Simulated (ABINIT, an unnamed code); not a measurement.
**How the form of the self-energy moves the gap of K2PtC2 (P-3m1)**

How much does the gap of K2PtC2 (P-3m1) depend on the approximation to the self-energy?

Method: LDA and many-body steps on it, plane waves, in ABINIT 10.8.3.

**1. Set-up**

It takes space group P-3m1 (No. 164, trigonal). Conventional cell: a = 5.138 Å, b = 5.138 Å, c = 5.195 Å, α = 90.00°, β = 90.00°, γ = 120.00°. Nearest to K lie 6 C at 3.01 to 3.46 Å and 3 Pt at 3.30 Å. Nearest to Pt lie 4 C at 1.96 to 3.23 Å and 6 K at 3.30 Å. Nearest to C lie 1 C at 1.27 Å and 2 Pt at 1.96 to 3.23 Å and 6 K at 3.01 to 3.46 Å. Farther neighbours are not listed.

The cell and positions are those that the Materials Project relaxed with its own functionals (PBE, PBE+U or r2SCAN), kept fixed. Spin-orbit coupling is left out unless a step names it.

**2. Empty states on the mesh, 3×3×2 mesh, 234 bands**

This step: ABINIT 10.8.3; DFT, LDA, plane waves, norm-conserving pseudopotentials.

The sums over transitions need many empty states on a uniform mesh; this step solves for them.

Input file run.abi:

```
acell 3*1.0 Angstrom
rprim 
  5.138339320813 -0.000000000003 0.000000000000
  -2.569169660404 4.449932385090 0.000000000000
  0.000000000000 0.000000000000 5.194543300000
ntypat 3
znucl 19 78 6
natom 5
typat 1 1 2 3 3
xred 
  0.333333333333 0.666666666667 0.778237730000
  0.666666666667 0.333333333333 0.221762270000
  0.000000000000 0.000000000000 0.500000000000
  0.000000000000 0.000000000000 0.877886530000
  0.000000000000 0.000000000000 0.122113470000
pp_dirpath "pseudos"
pseudos "K.upf, Pt.upf, C.upf"
ecut 37
ngkpt 3 3 2
nshiftk 1
shiftk 0 0 0
kptopt 1
chksymbreak 0
iscf -2
irdden 1
istwfk *1
nband 234
nbdbuf 20
tolwfr 1e-09
nstep 60
prtvol 0
indata_prefix "in"
outdata_prefix "out"
tmpdata_prefix "tmp"
```

On the command line:

```bash
OMP_NUM_THREADS=1 mpirun -n 4 abinit run.abi > log
```

Numbers of over 12 decimals in the logs are rounded to 6 here.

Output:

```text
.Version 10.8.3 of ABINIT. v10.8.2 released Aug 2026.

 Symmetries : space group P-3 m 1 (#164); Bravais hP (primitive hexag.)
[... echo of the input left out ...]
== DATASET  1 ==================================================================
-   mpi_nproc: 4, omp_nthreads: 1 (-1 if OMP is not activated)

--- !DatasetInfo
iteration_state: {dtset: 1, }
dimensions: {natom: 5, nkpt: 6, mband: 234, nsppol: 1, nspinor: 1, nspden: 1, mpw: 8625, }
cutoff_energies: {ecut:  37.0, pawecutdg:  -1.0, }
[...]
2.77944    2.83522    2.83522    2.83890    2.83890    2.85305    2.87880    2.90792
   2.90793    2.91335    2.91336    2.93803    2.96546    2.96748    2.98957    2.99023
   2.99916    3.01430
 prteigrs : prtvol=0 or 1, do not print more k-points.

== END DATASET(S) ==============================================================
================================================================================

 -outvars: echo values of variables after computation  --------
            nband         234
             nkpt           6
          spgroup         164
 [... the other variables as echoed above ...]

 Calculation completed.
```

Run time: 3.3 min. Hardware: 4 MPI ranks of Arm Neoverse V2, shared host; peak memory 0.56 GiB; 13 min of CPU time.

This step gave:

```yaml
gap: 1.142 eV
k_of_the_valence_top: 0, 0, 0.5
k_of_the_conduction_bottom: 0.3333, 0, 0.5
least_direct_gap: 1.171 eV
k_points_computed: 6
lowest_point_of_the_top_converged_band_above_the_valence_top: 70.5178 eV
```

On this mesh the gap is 1.142 eV.

The density comes from a self-consistent run that is not shown.

**3. Screening, 3×3×2 mesh, 100 bands, screening to 114.3 eV**

The RPA dielectric matrix is built and inverted for each q.

This step: RPA screening on LDA, plane waves, norm-conserving pseudopotentials.

run.abi, as its differences from that of step 2:

```diff
@@ -23,10 +23,11 @@
 chksymbreak 0
-iscf -2
-irdden 1
 istwfk *1
-nband 234
-nbdbuf 20
-tolwfr 1e-09
-nstep 60
-prtvol 0
+occopt 1
+irdwfk 1
+optdriver 3
+nband 100
+ecuteps 4.2
+inclvkb 2
+awtr 1
+symchi 1
 indata_prefix "in"
```

Output:

```text
.Version 10.8.3 of ABINIT. v10.8.2 released Aug 2026.

 Symmetries : space group P-3 m 1 (#164); Bravais hP (primitive hexag.)
[... echo of the input left out ...]
== DATASET  1 ==================================================================
-   mpi_nproc: 4, omp_nthreads: 1 (-1 if OMP is not activated)

--- !DatasetInfo
iteration_state: {dtset: 1, }
dimensions: {natom: 5, nkpt: 6, mband: 100, nsppol: 1, nspinor: 1, nspden: 1, mpw: 8625, }
cutoff_energies: {ecut:  37.0, pawecutdg:  -1.0, }
electrons: {nelect:   4.40000000E+01, charge:   0.00000000E+00, occopt:   1.00000000E+00, tsmear:   1.00000000E-02, }

 SCREENING: Calculation of the susceptibility and dielectric matrices

 Based on a program developped by R.W. Godby, V. Olevano, G. Onida, and L. Reining.
 Incorporated in ABINIT by V. Olevano, G.-M. Rignanese, and M. Torrent.
.Using double precision arithmetic ; gwpc =  8

[... cell and pseudopotentials left out ...]
--------------------------------------------------------------------------------

 ==== K-mesh for the wavefunctions ====
 Number of points in the irreducible wedge :     6
[... list of points left out ...]
 Together with 12 symmetry operations and time-reversal symmetry
 yields    18 points in the full Brillouin Zone.

 ==== Q-mesh for the screening function ====
 Number of points in the irreducible wedge :     6
[... list of points left out ...]
 Together with 12 symmetry operations and time-reversal symmetry
 yields    18 points in the full Brillouin Zone.

 setmesh: FFT mesh size selected  =    32x   32x   36
          total number of points  =        36864

 vcoul_init : cutoff-mode = AUXILIARY_FUNCTION
 q-points for optical limit:   1
     1)      0.000010    0.000020    0.000030

- screening: taking advantage of time-reversal symmetry
- Maximum band index for partially occupied states nbvw = 22
- Remaining bands to be divided among processors   nbcw = 78
- Number of bands treated by each node ~19

 Number of electrons calculated from density =   44.0000; Expected =   44.0000
 average of density, n =  0.054895
 r_s =    1.6323
 omega_plasma =   22.6007 [eV]

 calculating chi0 at frequencies [eV] :
  1    0.000000E+00    0.000000E+00
  2    0.000000E+00    2.260070E+01

--------------------------------------------------------------------------------
  q-point number  1        q = ( 0.000000, 0.000000, 0.000000) [r.l.u.]
--------------------------------------------------------------------------------
[... chi0 elements left out ...]
 For q-point:  0.000010 0.000020 0.000030
  dielectric constant =  28.7366
  dielectric constant without local fields =  35.6896

  Average fulfillment of the sum rule on Im[epsilon] for q-point    1 :     51.33  [%]
[... wings left out ...]
  q-point number  2        q = ( 0.333333, 0.000000, 0.000000) [r.l.u.]
--------------------------------------------------------------------------------
[... chi0 elements left out ...]
  Average fulfillment of the sum rule on Im[epsilon] for q-point    2 :     60.94  [%]

 [... 4 further q-points ...]
```

Elapsed: 41 s, on 4 MPI ranks; peak memory 1.3 GiB.

Numbers from this step:

```
ε∞ with local fields, on this mesh, along the program's q direction : 28.74
the same without local fields                                       : 35.69
plasma frequency                                                    : 22.60 eV
plane waves in the screening matrix                                 : 339
```

Local fields lower ε∞ by 19 %. On a Γ-centred mesh this coarse the value itself is usually too large, while a short band sum pulls it down.

**4. G0W0, Godby-Needs plasmon pole**

The self-energy is evaluated for the states that the input lists, and the levels follow from it, in one-shot runs by the linearised quasiparticle equation.

This step: G0W0 on LDA, plane waves, norm-conserving pseudopotentials.

run.abi, as its differences from that of step 3:

```diff
@@ -26,8 +26,19 @@
 irdwfk 1
-optdriver 3
+optdriver 4
 nband 100
+gwcalctyp 0
+ecutsigx 37
+symsigma 1
+nkptgw 3
+kptgw 
+  0.0000000000 0.0000000000 0.5000000000
+  0.3333333333 0.0000000000 0.5000000000
+  0.0000000000 0.0000000000 0.0000000000
+bdgw 
+  21 24
+  21 24
+  21 24
 ecuteps 4.2
-inclvkb 2
-awtr 1
-symchi 1
+irdscr 1
+ppmodel 1
 indata_prefix "in"
```

Output:

```text
.Version 10.8.3 of ABINIT. v10.8.2 released Aug 2026.

 Symmetries : space group P-3 m 1 (#164); Bravais hP (primitive hexag.)
[... echo of the input left out ...]
== DATASET  1 ==================================================================
-   mpi_nproc: 4, omp_nthreads: 1 (-1 if OMP is not activated)

--- !DatasetInfo
iteration_state: {dtset: 1, }
dimensions: {natom: 5, nkpt: 6, mband: 100, nsppol: 1, nspinor: 1, nspden: 1, mpw: 8625, }
cutoff_energies: {ecut:  37.0, pawecutdg:  -1.0, }
electrons: {nelect:   4.40000000E+01, charge:   0.00000000E+00, occopt:   1.00000000E+00, tsmear:   1.00000000E-02, }

 SIGMA: Calculation of the GW corrections

 Based on a program developped by R.W. Godby, V. Olevano, G. Onida, and L. Reining.
 Incorporated in ABINIT by V. Olevano, G.-M. Rignanese, and M. Torrent.
.Using double precision arithmetic ; gwpc =  8

[... cell and pseudopotentials left out ...]
--------------------------------------------------------------------------------

 ==== K-mesh for the wavefunctions ====
 Number of points in the irreducible wedge :     6
[... list of points left out ...]
 Together with 12 symmetry operations and time-reversal symmetry
 yields    18 points in the full Brillouin Zone.

 ==== Q-mesh for screening function ====
 Number of points in the irreducible wedge :     6
[... list of points left out ...]
 Together with 12 symmetry operations and time-reversal symmetry
 yields    18 points in the full Brillouin Zone.

 vcoul_init : cutoff-mode = AUXILIARY_FUNCTION
 q-points for optical limit:   1
     1)      0.000010    0.000020    0.000030
 setmesh: FFT mesh size selected  =    48x   48x   54
          total number of points  =       124416

 Number of electrons calculated from density =   44.0000; Expected =   44.0000
 average of density, n =  0.054895
 r_s =    1.6323
 omega_plasma =   22.6007 [eV]

 === KS Band Gaps ===
  >>>> For spin  1
   Minimum direct gap =   1.1707 [eV], located at k-point      :   0.3333  0.0000  0.5000
   Fundamental gap    =   1.1416 [eV], Top of valence bands at :   0.0000  0.0000  0.5000
                                       Bottom of conduction at :   0.3333  0.0000  0.5000
 SIGMA fundamental parameters:
 PLASMON POLE MODEL  1
 number of plane-waves for SigmaX                 8589
 number of plane-waves for SigmaC and W            339
 number of plane-waves for wavefunctions          8589
 number of bands                                   100
 number of independent spin polarizations            1
 number of spinorial components                      1
 number of k-points in IBZ                           6
 number of q-points in IBZ                           6
 number of symmetry operations                      12
 number of k-points in BZ                           18
 number of q-points in BZ                           18
 number of frequencies for dSigma/dE                 9
 frequency step for dSigma/dE [eV]                0.25
 number of omega for Sigma on real axis              0
 max omega for Sigma on real axis  [eV]           0.00
 zcut for avoiding poles [eV]                     0.10

 EPSILON^-1 parameters (SCR file):
 dimension of the eps^-1 matrix on file            339
 dimension of the eps^-1 matrix used               339
 number of plane-waves for wavefunctions          8589
 number of bands                                   100
 number of q-points in IBZ                           6
 number of frequencies                               2
 number of real frequencies                          1
 number of imag frequencies                          1

 matrix elements of self-energy operator (all in [eV])

 Perturbative Calculation

--- !SelfEnergy_ee
iteration_state: {dtset: 1, }
kpoint     : [   0.000,    0.000,    0.500, ]
spin       : 1
KS_gap     :    2.019
QP_gap     :    3.091
Delta_QP_KS:    1.072
data: !SigmaeeData |
     Band     E0 <VxcDFT>   SigX SigC(E0)      Z dSigC/dE  Sig(E)    E-E0       E
       21   3.802 -18.380 -21.546   3.379   0.770  -0.299 -18.216   0.163   3.966
       22   3.802 -18.380 -21.546   3.379   0.770  -0.299 -18.216   0.163   3.966
       23   5.821 -11.100  -6.618  -2.936   0.799  -0.252  -9.865   1.236   7.057
       24   5.821 -11.100  -6.618  -2.936   0.799  -0.252  -9.865   1.236   7.057

--- !SelfEnergy_ee
iteration_state: {dtset: 1, }
kpoint     : [   0.333,    0.000,    0.500, ]
spin       : 1
KS_gap     :    1.171
QP_gap     :    1.899
Delta_QP_KS:    0.728
data: !SigmaeeData |
     Band     E0 <VxcDFT>   SigX SigC(E0)      Z dSigC/dE  Sig(E)    E-E0       E
       21   3.751 -18.317 -21.517   3.398   0.771  -0.297 -18.164   0.153   3.904
       22   3.773 -18.261 -21.416   3.359   0.770  -0.298 -18.104   0.157   3.931
[...]
--- !SelfEnergy_ee
iteration_state: {dtset: 1, }
kpoint     : [   0.000,    0.000,    0.000, ]
spin       : 1
KS_gap     :    4.930
QP_gap     :    5.719
Delta_QP_KS:    0.788
data: !SigmaeeData |
     Band     E0 <VxcDFT>   SigX SigC(E0)      Z dSigC/dE  Sig(E)    E-E0       E
[...]
22   2.347 -19.266 -23.897   4.622   0.753  -0.328 -19.273  -0.007   2.341
       23   7.278  -9.570  -5.253  -3.363   0.819  -0.221  -8.789   0.782   8.059
       24   7.775  -7.757  -3.120  -3.566   0.825  -0.213  -6.874   0.883   8.657

== END DATASET(S) ==============================================================
================================================================================

 -outvars: echo values of variables after computation  --------
           etotal      0.0000000000E+00
            nband         100
             nkpt           6
          spgroup         164
 [... the other variables as echoed above ...]

 Calculation completed.
```

The job ended after 15 s (4 MPI ranks; peak memory 1 GiB).

Numbers from this step:

| Property | Result |
| --- | --- |
| G0W0 gap on the points computed | 1.863 eV |
| starting gap on the mesh | 1.142 eV |
| k of the valence top | 0, 0, 0.5 |
| k of the conduction bottom | 0.3333, 0, 0.5 |
| Z at the valence top | 0.77 |
| Z at the conduction bottom | 0.806 |
| least direct G0W0 gap on the computed points | 1.898 eV |

The gap on the mesh goes from 1.14 eV to 1.86 eV, a correction of +0.72 eV.

**5. G0W0, von der Linden-Horsch plasmon pole**

run.abi, as its differences from that of step 4:

```diff
@@ -42,3 +42,3 @@
 irdscr 1
-ppmodel 1
+ppmodel 3
 indata_prefix "in"
```

Output:

```text
.Version 10.8.3 of ABINIT. v10.8.2 released Aug 2026.

 Symmetries : space group P-3 m 1 (#164); Bravais hP (primitive hexag.)
[... echo of the input left out ...]
== DATASET  1 ==================================================================
-   mpi_nproc: 4, omp_nthreads: 1 (-1 if OMP is not activated)

--- !DatasetInfo
iteration_state: {dtset: 1, }
dimensions: {natom: 5, nkpt: 6, mband: 100, nsppol: 1, nspinor: 1, nspden: 1, mpw: 8625, }
cutoff_energies: {ecut:  37.0, pawecutdg:  -1.0, }
electrons: {nelect:   4.40000000E+01, charge:   0.00000000E+00, occopt:   1.00000000E+00, tsmear:   1.00000000E-02, }

 SIGMA: Calculation of the GW corrections

 Based on a program developped by R.W. Godby, V. Olevano, G. Onida, and L. Reining.
 Incorporated in ABINIT by V. Olevano, G.-M. Rignanese, and M. Torrent.
.Using double precision arithmetic ; gwpc =  8

[... cell and pseudopotentials left out ...]
--------------------------------------------------------------------------------

 ==== K-mesh for the wavefunctions ====
 Number of points in the irreducible wedge :     6
[... list of points left out ...]
 Together with 12 symmetry operations and time-reversal symmetry
 yields    18 points in the full Brillouin Zone.

 ==== Q-mesh for screening function ====
 Number of points in the irreducible wedge :     6
[... list of points left out ...]
 Together with 12 symmetry operations and time-reversal symmetry
 yields    18 points in the full Brillouin Zone.

 vcoul_init : cutoff-mode = AUXILIARY_FUNCTION
 q-points for optical limit:   1
     1)      0.000010    0.000020    0.000030
 setmesh: FFT mesh size selected  =    48x   48x   54
          total number of points  =       124416

 Number of electrons calculated from density =   44.0000; Expected =   44.0000
[...]
number of plane-waves for wavefunctions          8589
 number of bands                                   100
 number of q-points in IBZ                           6
 number of frequencies                               2
 number of real frequencies                          1
 number of imag frequencies                          1

 matrix elements of self-energy operator (all in [eV])

 Perturbative Calculation

--- !SelfEnergy_ee
iteration_state: {dtset: 1, }
kpoint     : [   0.000,    0.000,    0.500, ]
spin       : 1
KS_gap     :    2.019
QP_gap     :    3.015
Delta_QP_KS:    0.996
data: !SigmaeeData |
     Band     E0 <VxcDFT>   SigX SigC(E0)      Z dSigC/dE  Sig(E)    E-E0       E
       21   3.802 -18.380 -21.546   3.284   0.845  -0.183 -18.281   0.099   3.901
       22   3.802 -18.380 -21.546   3.284   0.845  -0.183 -18.281   0.099   3.901
       23   5.821 -11.100  -6.618  -3.215   0.864  -0.157 -10.005   1.095   6.916
[...]
--- !SelfEnergy_ee
iteration_state: {dtset: 1, }
kpoint     : [   0.333,    0.000,    0.500, ]
spin       : 1
KS_gap     :    1.171
QP_gap     :    1.767
Delta_QP_KS:    0.596
data: !SigmaeeData |
     Band     E0 <VxcDFT>   SigX SigC(E0)      Z dSigC/dE  Sig(E)    E-E0       E
[...]
--- !SelfEnergy_ee
iteration_state: {dtset: 1, }
kpoint     : [   0.000,    0.000,    0.000, ]
spin       : 1
KS_gap     :    4.930
QP_gap     :    5.740
Delta_QP_KS:    0.810
data: !SigmaeeData |
     Band     E0 <VxcDFT>   SigX SigC(E0)      Z dSigC/dE  Sig(E)    E-E0       E
[...]
23   7.278  -9.570  -5.253  -3.576   0.884  -0.131  -8.916   0.655   7.932
       24   7.775  -7.757  -3.120  -3.794   0.890  -0.124  -7.007   0.750   8.524

== END DATASET(S) ==============================================================
================================================================================

 -outvars: echo values of variables after computation  --------
           etotal      0.0000000000E+00
            nband         100
             nkpt           6
          spgroup         164
 [... the other variables as echoed above ...]

 Calculation completed.
```

Wall time 8.9 s (4 MPI ranks); peak memory 0.93 GiB.

Numbers from this step:

```
G0W0 gap on the points computed              : 1.728 eV
starting gap on the mesh                     : 1.142 eV
k of the valence top                         : 0, 0, 0.5
k of the conduction bottom                   : 0.3333, 0, 0.5
Z at the valence top                         : 0.845
Z at the conduction bottom                   : 0.872
least direct G0W0 gap on the computed points : 1.767 eV
```

Against G0W0 in ABINIT (3×3×2 mesh, 100 bands, screening to 114.3 eV, Godby-Needs plasmon pole), the gap moves by −0.135 eV.

**6. G0W0, Hybertsen-Louie plasmon pole**

run.abi, as its differences from that of step 5:

```diff
@@ -42,3 +42,3 @@
 irdscr 1
-ppmodel 3
+ppmodel 2
 indata_prefix "in"
```

Output:

```text
.Version 10.8.3 of ABINIT. v10.8.2 released Aug 2026.

 Symmetries : space group P-3 m 1 (#164); Bravais hP (primitive hexag.)
[... echo of the input left out ...]
== DATASET  1 ==================================================================
-   mpi_nproc: 4, omp_nthreads: 1 (-1 if OMP is not activated)

--- !DatasetInfo
iteration_state: {dtset: 1, }
dimensions: {natom: 5, nkpt: 6, mband: 100, nsppol: 1, nspinor: 1, nspden: 1, mpw: 8625, }
cutoff_energies: {ecut:  37.0, pawecutdg:  -1.0, }
[...]
Band     E0 <VxcDFT>   SigX SigC(E0)      Z dSigC/dE  Sig(E)    E-E0       E
[...]
23   7.278  -9.570  -5.253  -3.533   0.868  -0.151  -8.889   0.681   7.959
       24   7.775  -7.757  -3.120  -3.817   0.871  -0.148  -7.043   0.714   8.488

== END DATASET(S) ==============================================================
================================================================================

 -outvars: echo values of variables after computation  --------
           etotal      0.0000000000E+00
            nband         100
             nkpt           6
          spgroup         164
 [... the other variables as echoed above ...]

 Calculation completed.
```

Run time: 15 s. Hardware: 4 MPI ranks; peak memory 0.96 GiB; 59 s of CPU time.

This step gave:

```yaml
g0w0_gap_on_the_points_computed: 1.728 eV
starting_gap_on_the_mesh: 1.142 eV
k_of_the_valence_top: 0, 0, 0.5
k_of_the_conduction_bottom: 0.3333, 0, 0.5
least_direct_g0w0_gap_on_the_computed_points: 1.767 eV
```

Against G0W0 in ABINIT (3×3×2 mesh, 100 bands, screening to 114.3 eV, Godby-Needs plasmon pole), the gap moves by −0.135 eV.

(Part 1 of 2 ends here.)

[Paths, hosts, dates, memory and timing lines, banners, echoed tables and standing remarks are left out of the program output.]

[Logs are printed without paths, hosts, clocks, repeated set-up lines and the standing remarks that a program may print on its own settings, such as how far it seeks lower states.]

[Runs of the session that timed out or met a known fault of the program may be left out.]

[Hosts, paths, dates, database ids (printed as entryN), source tags and the programs' standing remarks are cut or masked in the printed files.]

[G0W0 gaps are taken among the corrected bands and points alone; a level outside them can change the order at an edge.]

[Where the unnamed code stands beside ABINIT at settings called matched, ABINIT's density can come from a denser mesh and the files from another edition; pairs whose starting gaps differed by over 0.03 eV were left out, so agreement reads better than it is.]
